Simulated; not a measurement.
# Ni_Si (+1) in a 72-atom cell of SiO2 (P3_121), part 2 of 2

How does the lattice of SiO2 (P3_121) respond to Ni_Si at charge +1, and which states lie at the filling edge? The model is a cell of 72 host atoms with 1 Si taken out and 1 Ni put in.

Plane-wave PAW DFT, r2SCAN; relaxation and single points of a defect supercell at fixed charge in a uniform background.

So far: Starting point; Relaxation, r2SCAN.

## 3. Single point

Level of this step: plane-wave PAW DFT, r2SCAN; single point of a charged defect supercell on the structure relaxed with r2SCAN; PAW set soft_1.

The relaxed structure is kept and the sampling changed to a 2×2×2 shifted mesh. This run also reports how far each state near the gap is spread, and the spin density at the nuclei.

The sampling is now a 2×2×2 shifted mesh.

qp1_M1.point/input.yaml reads:

```yaml
crystal:
  checkpoint: "../qp1_M1.relax.run"
  host: checkpoint
total_charge: 1
basis:
  ecutwfc: 500
  xc_grid: 2
hamiltonian:
  xc: r2scan
  pseudopotentials: { kind: paw, paw: { folder: soft_1 } }
kpoints:
  mp_grid: { grid: [2, 2, 2], shift: [0.5, 0.5, 0.5] }
magnetization:
  spin_polarized: true
  initial_magnetization: 1
  spin_locking: { lock_magnetization: hard }
scf:
  occupations: { method: fermi_dirac, width: 0.01 }
  max_iter: 80
output:
  forces: true
  eigenvalues: true
  charged_corrections:
    epsilon: [2.49, 2.49, 2.52]
    static_epsilon: [4.64, 4.64, 4.86]
    defect_position: [0.265514, 0.265514, 0.5]
  eigenstates: { localisation: true }
  populations: true
  efg: {}
checkpoint:
  read: "../qp1_M1.relax.run"
  write: "../qp1_M1.point.run"
  compress: false
  write_wavefunctions: false
  write_every: 100000
```

Started as:

```console
dft run input.yaml --threads 4 --pin off --max-ram 15073MiB --backend cpu --events-out ev --progress --plain --runs-dir out
```

Numbers of over 12 decimals in the logs are rounded to 6 here.

The program printed:

```text
[...]
crystal.checkpoint: the structure is that of <dir>, a `relax` run, at its step 11: its result, under r2scan at a charge of 1 e; 72 atoms read, 1 with a starting moment; crystal.structure_sha256 for this input is
[...]
Crystal: 72 atoms, lattice volume = 908.797 Å³
Basis set: ecut = 500 eV, 23025 PW (Γ), exchange–correlation on 144×144×160 points (8 copies of the dense FFT grid, shifted against one another)
Bands: 271, of which v1, the nominal top of the filled ones, is band 199 counted from 1 (198 counted from 0)
Symmetry: 1 space group operations
[...]
k-points: 4 of 8 (time reversal used)
[...]
Stability of the state it starts from, as read at its close in the collinear treatment: not read, because the mixer in use, unlike msr1, does not test its closes by its own steps (another_mixer); its run was given moments
Starting moments: Σ|m| = 1 μB on 1 of 72 sites; this step starts from the density that it was given
[...]
SCF iter  10: F=-47921.708345 eV  HF=-47921.708345 eV  |F-HF|=1.13e-7  |Δ(HF+E_count)|=   1.77e-7  Δρ=1.30e-6 (↑1.30e-6 ↓1.04e-6)  dr2=1.33e-8  dr2_τ=2.54e-10  dr2_m=3.56e-9  M=1.000 μB ∫|m|=1.916 μB  ethr=5.46e-12  ⟨swp⟩=4.5  Hψ=6520  notcnv=0
SCF 1 converged in 10 iterations: F = -47921.708345 eV  dr2 = 1.33e-8
[...]
this state was not tested for a lower state beside it, because the mixer in use, unlike msr1, does not test its closes by its own steps (another_mixer; see scf.mixing.algorithm and scf.lower_state_search)
SCF converged after 10 iterations
Magnetization: 1.0000 μB (199.0000 up, 198.0000 down)
Absolute magnetization: 1.9919 μB (∫|ρ↑−ρ↓|, with the PAW one-centre terms)
[...]
Per-site moments (μB) at R_I (Å): [(5.4171473162515666e-5, 0.665230), (0.000805331, 0.661499), (4.735166658999244e-5, 0.663972), [... 69 left out ...]
Free energy (F): -47921.708345 eV
[...]
Internal energy: -47921.708345 eV  (E = F + TS)
E sigma→0 (E₀):  -47921.708345 eV
Entropy (-TS):   -0.000000 eV (-0.000 meV/atom)
Fermi energy:    2.257908 (↑ 2.254675, ↓ 2.509093) eV
[...]
--- Forces (eV/Å), atoms counted from 1 ---
  atom   1  Si    -0.00583013     0.00118141    -0.00106645
  atom   2  Si    -0.01482873     0.00254773    -0.00543488
  [... 1 atom left out ...]
  atom   4  O      0.01389162    -0.00167360     0.00756275
  [... 4 atoms left out ...]
  atom   9  O     -0.00094642    -0.00935241     0.00115812
  atom  10  Ni    -0.01318477     0.00601387     0.00252722
  [... 1 atom left out ...]
  atom  12  Si     0.00567871     0.00431519     0.01212171
  [... 1 atom left out ...]
  atom  14  O     -0.00064367    -0.01126172    -0.00487777
  [... 1 atom left out ...]
  atom  16  O      0.00171412     0.00151540    -0.00780871
  [... 13 atoms left out ...]
  atom  30  Si     0.00034886    -0.00261165    -0.00475630
  [... 1 atom left out ...]
  atom  32  O     -0.00083431    -0.00200713    -0.00155801
  [... 5 atoms left out ...]
  atom  38  Si     0.00313288     0.00642059     0.00041141
  [... 34 atoms left out ...]
  max |Σ_I F_I| component: 1.62e-3 eV/Å
--- PAW observables at the nuclei: V_zz in 10²¹ V/m², potentials from the cell's mean, atoms counted from 1 ---
  [... 2 lines on atoms farther from the defect left out ...]
  atom   2  Si V_zz =    +1.910882   η = 0.4553   by run symmetry: allowed
            electrostatic potential = -1353.852873 V   contact ρ = 12845.510387 e/Å³   contact ρ_s (e/Å³): all electrons +0.014107, valence +0.014316
  [... 2 lines on atoms farther from the defect left out ...]
  atom   4  O  V_zz =   +13.934037   η = 0.2408   by run symmetry: allowed
[...]
atom   9  O  V_zz =    +8.496022   η = 0.2015   by run symmetry: allowed
[...]
atom  10  Ni V_zz =    +3.311323   η = 0.8913   by run symmetry: allowed
[...]
atom  12  Si V_zz =    +2.181587   η = 0.2683   by run symmetry: allowed
[...]
atom  14  O  V_zz =   +10.766334   η = 0.2548   by run symmetry: allowed
[...]
atom  16  O  V_zz =   +11.290615   η = 0.1615   by run symmetry: allowed
[...]
atom  30  Si V_zz =    +2.200743   η = 0.5497   by run symmetry: allowed
[...]
atom  32  O  V_zz =    +9.076716   η = 0.2019   by run symmetry: allowed
[...]
atom  38  Si V_zz =    +2.210387   η = 0.5947   by run symmetry: allowed
[...]
F Makov-Payne    = n/a  (the rows are of the electrons' constant alone; dft place-levels tells what screens the charge)
[...]
--- Band table (eV; the first three rows and the last of 8) ---
[...]
[... further k-points left out ...]
--- Löwdin populations: 72 sites ---
  site symbol       q [e]    m [muB]
     0     Si      2.1919     0.0004
     1     Si      2.2057    -0.0017
  [... 1 atom left out ...]
     3      O      6.6133     0.1690
  [... 4 atoms left out ...]
     8      O      6.6429    -0.0001
     9     Ni     16.4789     0.7640
  [... 1 atom left out ...]
    11     Si      2.2067     0.0073
  [... 1 atom left out ...]
    13      O      6.6491     0.1723
  [... 1 atom left out ...]
    15      O      6.6178    -0.0460
  [... 13 atoms left out ...]
    29     Si      2.2026    -0.0018
  [... 1 atom left out ...]
    31      O      6.7784    -0.0028
  [... 5 atoms left out ...]
    37     Si      2.2000     0.0060
  [... 34 atoms left out ...]
  spilling = 0.012922 (of n_electrons = 397.000000)
```

Elapsed: 5.1 min, on 4 threads of Arm Neoverse V1, shared host; peak memory 6.4 GiB.

In the SCF lines HF is the Harris–Foulkes energy and dr2 the Hartree energy of the density residual, in eV; the loop may stop once dr2 is under the threshold and the program's other checks hold. Hψ counts applications of the Hamiltonian.

Under r2SCAN at a 2×2×2 shifted mesh the largest force component on this structure is 0.03 eV/Å.

States next to the filling edge at the first k-point, on the run's own zero (eigenstates.tsv). The participation number counts the atoms that a state is spread over, of 72; bands count from 0.

```csv
spin,band,energy (eV),occupation,participation,largest share on,share
down,192,1.920,1.00,38.7,O68,0.05
down,193,1.968,1.00,31.7,O61,0.07
down,194,1.983,1.00,31.8,O25,0.07
down,195,2.028,1.00,31.1,O18,0.06
down,196,2.055,1.00,31.0,O68,0.07
down,197,2.077,1.00,31.1,O58,0.06
down,198,2.938,0.00,3.5,Ni10,0.47
down,199,3.148,0.00,2.9,Ni10,0.55
down,200,3.326,0.00,3.6,Ni10,0.48
down,201,9.520,0.00,66.6,O32,0.02
down,202,10.232,0.00,51.8,O32,0.04
up,193,1.921,1.00,38.1,O68,0.05
up,194,1.972,1.00,32.7,O61,0.06
up,195,1.986,1.00,32.3,O25,0.06
up,196,2.030,1.00,29.4,O18,0.06
up,197,2.054,1.00,31.2,O68,0.07
up,198,2.075,1.00,28.5,O58,0.08
up,199,2.430,0.00,5.6,Ni10,0.32
up,200,2.748,0.00,5.0,Ni10,0.36
up,201,9.511,0.00,66.0,O16,0.02
up,202,10.227,0.00,50.3,O32,0.04
up,203,10.238,0.00,48.7,O14,0.04
```

Under r2SCAN at the first k-point of a 2×2×2 shifted mesh, the highest filled state is spin down, spread over 31 of 72 atoms, and the lowest empty one, 0.35 eV above it, is spin up, spread over 6 of 72 atoms.

Löwdin populations of the atoms near the centre, and their excess over far atoms of the same element, which can also hold differences between inequivalent host sites (the log counts sites from 0):

```csv
atom,distance from the centre (Å),electrons,excess
Ni10,0.02,16.479,-
O4,1.71,6.613,-0.172
O16,1.73,6.618,-0.168
O14,1.74,6.649,-0.136
O9,1.75,6.643,-0.143
Si2,3.08,2.206,0.014
Si12,3.10,2.207,0.015
Si30,3.17,2.203,0.011
```

The largest moments in the atoms' spheres: Ni10 0.78, O4 0.13, O14 0.12, O16 -0.04, O17 -0.04, O42 -0.02 μB.

Contact couplings A = (2/3) μ0 ge μB gN μN ρs / (2S h), for each element's most abundant magnetic isotope:

```csv
atom,isotope,distance from the centre (Å),contact spin density (e/Å³),A (MHz)
O14,17O,1.74,0.606,-54.4
Ni10,61Ni,0.02,-0.879,52.1
O9,17O,1.75,0.578,-51.9
O4,17O,1.71,0.358,-32.2
Si38,29Si,3.19,0.192,-25.3
Si12,29Si,3.10,0.141,-18.6
O16,17O,1.73,0.186,-16.7
Si30,29Si,3.17,0.0741,-9.8
O44,17O,4.20,-0.0394,3.5
O33,17O,4.21,0.0362,-3.3
```

From the caveats of place-levels on the r2SCAN run of this state at a 2×2×2 shifted mesh, each cut to its opening words:

- charge +1 (1 μB): its displacements don't fall off away from the defect: farther atoms stand 0.033 Å off the host's places
- charge +1 (1 μB): flagged: stability check not made

## 4. What came out

```yaml
charge: +1
total_moment: 1.00 μB, locked in the input
energy_over_the_lowest_state_of_this_charge_uncorrected: 0.36 eV
energy_gained_in_the_first_finished_relaxation_of_this_state_as_set_up: 3.75 eV, from the randomly displaced start
largest_displacement_from_the_ideal_sites: 0.32 Å
neighbours_of_ni10: O 1.73, O 1.73, O 1.73, O 1.74, Si 3.10, Si 3.10 Å
correction_by_place_levels_image_charge_and_alignment_r2scan: 0.42 eV
move_of_ni10_off_its_site: 0.03 Å
highest_filled_state_at_the_first_k_point: spin down, spread over 31 of 72 atoms
lowest_empty_state_at_the_first_k_point: 0.35 eV above it, spin up, spread over 6 of 72 atoms
largest_moment_in_an_atom_s_sphere: 0.78 μB on Ni10
largest_contact_hyperfine_coupling: -54 MHz (17O, O14)
```

What this shows: At charge +1 the cell relaxes by 3.75 eV from its start (a figure that depends in part on that start) in its first finished relaxation; after the last one (r2SCAN) atoms stand up to 0.32 Å from the ideal sites; at the first k-point the highest filled state is spread over 31 of 72 atoms and the lowest empty one lies 0.35 eV above it. place-levels (r2SCAN) holds charge +1 at 5 μB (lowest), 3 μB (0.20 eV over the lowest) and 1 μB (0.36 eV over the lowest), and puts (+1/0) at 0.13 eV above the valence top, with a gap of 6.60 eV. Another run of this charge, with another spin or start, lies 0.36 eV lower under r2SCAN at a 2×2×2 shifted mesh, so this is not the ground state. The energy fell by 3.746 eV from the randomly displaced start; against the sites as typed, O14 ends farthest off, by 0.32 Å, once the mean shift is taken out. Keep in mind: r2SCAN makes the gap too small and tends to spread out bound carriers.

[Logs are printed without paths, hosts, clocks, repeated set-up lines and the standing remarks that a program may print on its own settings, such as how far it seeks lower states.]

[Hosts, paths, dates, database ids (printed as entryN), source tags and the programs' standing remarks are cut or masked in the printed files.]

[A defect's name tells the site on which it was built; relaxed atoms can leave that site.]

[For some hosts the program warned that the k-mesh of the response run may be too coarse for force constants and the static dielectric constant; such warnings are not shown here.]
